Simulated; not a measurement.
**Bands by layer and vacuum level of bilayer ZrBrN**

How far below the vacuum do the levels of bilayer ZrBrN lie, and where along the normal do they sit?

Main program and level: unnamed code; DFT, LDA, plane-wave PAW, default files, scalar-relativistic.

## 1. Set-up

It takes space group Pmmn (No. 59, orthorhombic). The conventional cell has a = 3.581 Å, b = 4.116 Å, c = 8.701 Å, α = 90.00°, β = 90.00°, γ = 90.00°. Zr has 4 N at 2.12 Å and 2 Br at 2.85 Å nearest. Br has 2 Zr at 2.85 Å nearest. Nearest to N lie 4 Zr at 2.12 Å. Farther neighbours and most contacts between anions are not listed.

## 2. The crystal that the slab is cut from

The crystal itself, as given and without relaxation, is the reference for what the surface changes.

Input file input.yaml:

```yaml
crystal:
  lattice:
    - [3.581, 0.0, 0.0]
    - [0.0, 4.116, 0.0]
    - [0.0, 0.0, 8.701]
  atoms:
    - { symbol: Zr, position: [0.5, 0.0, 0.905] }
    - { symbol: Zr, position: [0.0, 0.5, 0.095] }
    - { symbol: Br, position: [0.0, 0.0, 0.65] }
    - { symbol: Br, position: [0.5, 0.5, 0.35] }
    - { symbol: "N", position: [0.0, 0.0, 0.035] }
    - { symbol: "N", position: [0.5, 0.5, 0.965] }
kpoints:
  mp_grid: { grid: [8, 8, 4] }
scf:
  occupations: { method: fermi_dirac, width: 0.02 }
  n_extra_bands: 12
hamiltonian:
  xc: lda
  pseudopotentials: { kind: paw }
output:
  forces: true
  stress: true
  efg: { contact_densities: true }
  dos:
    projected: true
    de: 0.05
    e_range: [-30, 12]
    nscf_kmesh: { grid: [12, 10, 6] }
```

The run is started by

```
$ dft run input.yaml --threads 4 --pin off --max-ram 12288MiB --backend cpu --events-out ev --progress --plain --runs-dir out
```

Numbers of over 12 decimals in the logs are rounded to 6 here.

What it wrote:

```text
scf.n_extra_bands = 12 over 24 filled bands (N_el = 48.0): the run solves 36 bands
Zr: output.efg is read without spin–orbit coupling, which moves field gradients at and beside such atoms by some per cent and up to a factor of two; PAW files take it under magnetization.noncollinear and magnetization.spin_orbit
Engine: dft, x86_64-unknown-linux-gnu
Pseudopotentials: kind: paw
Pseudopotential: Zr, paw, valence charge 12, recommended cutoff 420 eV (normal), Zr.paw
Pseudopotential: Br, paw, valence charge 7, recommended cutoff 420 eV (normal), Br.paw
Pseudopotential: N, paw, valence charge 5, recommended cutoff 420 eV (normal), N.paw
Functional definition: SPW92
  exchange = slater_x
  correlation = pw_c
Crystal: 6 atoms, lattice volume = 128.247 Å³
Basis set: ecut = 420 eV, 2451 PW (Γ)
Bands: 36, of which v1, the nominal top of the filled ones, is band 24 counted from 1 (23 counted from 0)
Symmetry: 8 space group operations
Space group: Pmmn (ITA 59), of the structure as read, at distance tolerance 5.0e-5 Å
k-points: 75 of 256
Non-local potential: Zr, projectors of the file, l = 0: 3, l = 1: 2, l = 2: 2, l = 3: 2
Non-local potential: Br, projectors of the file, l = 0: 2, l = 1: 2, l = 2: 2
Non-local potential: N, projectors of the file, l = 0: 2, l = 1: 2, l = 2: 1
PAW form: soft (Blöchl's): semilocal exchange-correlation on the pseudo side does not see the compensation charge
PAW frozen core: Zr, regenerated for the run's functional, and the local potential with it (the file was generated under x = pbe(κ = 0.804, μ = 0.219515), c = pbe(β = 0.066725))
PAW frozen core: Br, regenerated for the run's functional, and the local potential with it (the file was generated under x = pbe(κ = 0.804, μ = 0.219515), c = pbe(β = 0.066725))
PAW frozen core: N, regenerated for the run's functional, and the local potential with it (the file was generated under x = pbe(κ = 0.804, μ = 0.219515), c = pbe(β = 0.066725))
PAW one-centre angular grid: Zr, 590 points (default); XC on 64 Gauss nodes
PAW one-centre angular grid: Br, 110 points (default); XC on 64 Gauss nodes
PAW one-centre angular grid: N, 110 points (default); XC on 64 Gauss nodes
Initial density: superposition of atomic densities (neutral atoms: chi_scale 0, normalization atom), corrected by the library's trained network
Initial wavefunctions: pseudopotential atomic-orbital guess
Functional: x = slater, c = lda
SCF iter   1: F=—  HF=-14300.446046 eV  |F-HF|=—  |Δ(HF+E_count)|=         —  Δρ=8.19e-3  dr2=8.93e-2  ethr=1.77e-3  ⟨swp⟩=6.3  Hψ=11980  notcnv=0  defer=39
preconditioner: auto → Resta (q_TF=auto, 2.316 Å⁻¹)  ε∞=4.3  [insulator: Δε(μ)=1.396 eV  Ē_g=10.274 eV  σ=0.020 eV  W_gap=1.00  n_scr=26 (ndim 8)  ℏωp=18.5 eV  f_vac=0.053  D(μ)=0.00/eV (n_scr^D=0)  ε∞_Penn≈4.3]
SCF iter   2: F=—  HF=-14300.429239 eV  |F-HF|=—  |Δ(HF+E_count)|=   1.68e-2  Δρ=3.76e-3  dr2=1.10e-2  ethr=1.86e-4  ⟨swp⟩=2.0  Hψ=4763  notcnv=0  defer=381
SCF iter   3: F=—  HF=-14300.427454 eV  |F-HF|=—  |Δ(HF+E_count)|=   1.78e-3  Δρ=1.86e-3  dr2=2.82e-3  ethr=2.30e-5  ⟨swp⟩=2.0  Hψ=3816  notcnv=0  defer=381
SCF iter   4: F=—  HF=-14300.427040 eV  |F-HF|=—  |Δ(HF+E_count)|=   4.15e-4  Δρ=4.40e-4  dr2=1.79e-4  ethr=5.86e-6  ⟨swp⟩=2.1  Hψ=2748  notcnv=0  defer=381
SCF iter   5: F=—  HF=-14300.427026 eV  |F-HF|=—  |Δ(HF+E_count)|=   1.31e-5  Δρ=8.16e-5  dr2=1.52e-5  ethr=3.73e-7  ⟨swp⟩=2.8  Hψ=4105  notcnv=0  defer=381
SCF iter   6: F=—  HF=-14300.427029 eV  |F-HF|=—  |Δ(HF+E_count)|=   2.76e-6  Δρ=2.83e-5  dr2=1.53e-6  ethr=3.17e-8  ⟨swp⟩=2.2  Hψ=3062  notcnv=0  defer=381
SCF iter   7: F=-14300.427029 eV  HF=-14300.427029 eV  |F-HF|=1.26e-8  |Δ(HF+E_count)|=   1.57e-7  Δρ=5.35e-6  dr2=5.14e-8  ethr=2.08e-10  ⟨swp⟩=10.0  Hψ=14113  notcnv=0
SCF 1 converged in 7 iterations: F = -14300.427029 eV  dr2 = 5.14e-8
  greatest PAW one-centre occupation: 0.997 electrons in one spin orbital (limit 2), on the Zr atom at site 1 (counted from 0), in its partial waves of l = 0
NSCF: frozen V_eff on 168 k-points
SCF converged after 7 iterations
Free energy (F): -14300.427029 eV
Harris-Foulkes:  -14300.427029 eV  (|F-HF|=1.26e-8)
Internal energy: -14300.427029 eV  (E = F + TS)
E sigma→0 (E₀):  -14300.427029 eV
Fermi energy:    6.647823 eV
--- Per-component energies (eV) ---
  E_band       = -381.940901
  E_kinetic    = 1197.948707
  E_local      = -4440.905379  (includes V_loc(G=0)·N_el)
  E_nonlocal   = 400.301131
  E_hartree    = 1717.505151
  E_xc         = -964.008273
  E_vxc        = -745.127488  (∫ρ·V_xc dr)
  E_paw        = -10254.175052  (= ΣΔE_a)
  E_vpaw       = -229.171584  (= ΣTr[D̂ρ^β])
  E_aug_tail   = 0.000228  (compensation charges beyond the density's cutoff)
  E_ewald      = -1958.407454
  E_core_change = 1.313912  (= ΣΔE_core)
  E_smearing   = -0.000000  (= −TS)
  E_closure    = 0.000000  (closes the sum)
  Σ components = -14300.427029   (vs F -14300.427029, Δ=0.00e0)
--- Forces (eV/Å), atoms counted from 1 ---
  atom   1  Zr     0.00000000     0.00000000    -1.58855696
  atom   2  Zr     0.00000000     0.00000000     1.58855696
  atom   3  Br     0.00000000     0.00000000     1.15732397
  atom   4  Br     0.00000000     0.00000000    -1.15732397
  atom   5  N      0.00000000     0.00000000    -0.27292928
  atom   6  N      0.00000000     0.00000000     0.27292928
  max |Σ_I F_I| component: 0.00e0 eV/Å
--- Stress (GPa, compression-positive) ---
       -2.905529       0.000000       0.000000
        0.000000       0.011781       0.000000
        0.000000       0.000000      -6.003887
  P = ⅓ Tr σ = -2.9659 GPa (-29.659 kbar)
--- PAW observables at the nuclei: V_zz in 10²¹ V/m², potentials from the cell's mean, atoms counted from 1 ---
  atom   1  Zr V_zz =   +11.488786   η = 0.4600   by run symmetry: allowed
            electrostatic potential = -5921.178702 V   contact ρ = 488379.864053 e/Å³
  atom   2  Zr V_zz =   +11.488786   η = 0.4600   by run symmetry: allowed
            electrostatic potential = -5921.178702 V   contact ρ = 488379.864053 e/Å³
  atom   3  Br V_zz =   -12.780851   η = 0.4015   by run symmetry: allowed
            electrostatic potential = -4909.319606 V   contact ρ = 291867.955414 e/Å³
  atom   4  Br V_zz =   -12.780851   η = 0.4015   by run symmetry: allowed
            electrostatic potential = -4909.319606 V   contact ρ = 291867.955414 e/Å³
  atom   5  N  V_zz =    +0.448266   η = 0.2774   by run symmetry: allowed
            electrostatic potential = -514.747290 V   contact ρ = 1391.995006 e/Å³
  atom   6  N  V_zz =    +0.448266   η = 0.2774   by run symmetry: allowed
            electrostatic potential = -514.747290 V   contact ρ = 1391.995006 e/Å³
--- Band table (eV; the first three rows and the last of 75) ---
  k-point 0: bands = [... 20 lower, 5.1061, 5.3189, 5.8905, 5.8915, 7.4152, 9.3991, 9.5404, 9.9120, ... 8 higher]
  k-point 1: bands = [... 20 lower, 5.2206, 5.4057, 5.8119, 5.8504, 7.4153, 9.4000, 9.5405, 9.8405, ... 8 higher]
  k-point 2: bands = [... 20 lower, 5.3263, 5.5761, 5.6483, 5.7987, 7.4153, 9.4129, 9.5348, 9.7768, ... 8 higher]
  k-point 74: bands = [... 20 lower, 4.2526, 4.2526, 4.7839, 4.7839, 9.0512, 9.0512, 9.3786, 9.3786, ... 8 higher]
```

Wall time 10 s (4 threads of Intel Xeon Platinum 8488C (Sapphire Rapids), shared host); peak memory 0.7 GiB; 35 s of CPU time.

In the SCF lines HF is the Harris–Foulkes energy and dr2 the Hartree energy of the density residual, in eV; the loop may stop once dr2 is under the threshold and the program's other checks hold. Hψ counts applications of the Hamiltonian.

Numbers from this step:

```
free energy                                    : -14300.4270 eV
Fermi energy                                   : 6.648 eV
symmetry operations                            : 8
pressure                                       : -2.966 GPa
gap on the k-mesh                              : 1.524 eV
zero of energy                                 : valence-band maximum
share of occupied states in no projected shell : 0.004 of the occupied states in the window
```

Maxima picked by a test of local sharpness, so broad peaks and shoulders can be missing; peaks within 0.45 eV of a curve's cut are left out. Valence peaks, by row:

```csv
photon energy (eV),binding energy (eV),height (% of the maximum within 13 eV),main shell,its share (%)
21.2,4.244,29.89,N 2p,52.4
21.2,3.294,88.74,N 2p,44.02
21.2,1.944,69.08,Br 4p,69.32
21.2,0.8941,100,Br 4p,71.63
100,26.29,28.97,Zr 4p,78.56
100,12.49,82.78,N 2s,91.15
100,4.294,39.69,N 2p,93.59
100,3.344,100,N 2p,92.75
100,0.8941,65.57,N 2p,77.56
1487,26.19,325,Zr 4p,99.52
1487,13.34,105.6,Br 4s,89.81
1487,3.194,50.26,Br 4p,48.03
1487,1.944,71.47,Br 4p,86.47
1487,0.9441,100,Br 4p,92.26
5950,26.19,267.1,Zr 4p,99.61
5950,13.39,167.7,Br 4s,96.35
5950,1.944,44.82,Br 4p,89.72
5950,0.9441,63.61,Br 4p,94.36
```

Recipe: projected DOS times atomic cross section and asymmetry factor (linear light, 10° from the polarisation), occupied states only, Fermi edge at 20 K, a Lorentzian width of 0.05 eV growing by 0.03 eV per eV of binding energy, and a resolution of 0.45 eV. Curves are cut 10 eV under the photon energy, above any shell that the free atom's threshold puts out of reach, or at the lower edge of the window: 11.2 eV at 21.2 eV, 28.2 eV at 100 eV, 28.2 eV at 1486.7 eV and 28.2 eV at 5950 eV. Matrix elements of the solid and inelastic losses aren't modelled, nor non-dipole terms, which matter above 3 keV.

How the area divides among the shells (%):

```csv
shell,21.2 eV,100 eV,1486.7 eV,5950 eV
Zr 4p,0.0,8.7,57.5,55.9
Zr 4d,20.0,1.0,5.3,1.2
Br 4s,0.0,10.8,11.8,23.6
Br 4p,51.1,5.8,20.2,15.5
N 2s,0.0,27.4,4.3,2.5
N 2p,28.8,45.6,0.3,0.0
```

Cross sections used, in Mb an electron:

```
shell  21.2 eV  100 eV  1486.7 eV  5950 eV
Zr 4p        -   0.067     0.0024   8.2e-5
Zr 4d      5.5   0.029     5.6e-4   4.9e-6
Br 4s        -   0.072     0.0013   7.8e-5
Br 4p      3.2   0.032     8.7e-4   2.4e-5
 N 2s        -    0.23     5.8e-4   1.0e-5
 N 2p      3.1    0.17     2.8e-5   1.2e-7
```

(Part 1 of 5 ends here.)

[Logs are printed without paths, hosts, clocks, repeated set-up lines and the standing remarks that a program may print on its own settings, such as how far it seeks lower states.]

[Hosts, paths, dates, database ids (printed as entryN), source tags and the programs' standing remarks are cut or masked in the printed files.]

[Maps of the electrostatic potential energy from the program leave out the sawtooth potential of an applied field or a dipole correction, so their vacuum need not be flat; work functions include it.]
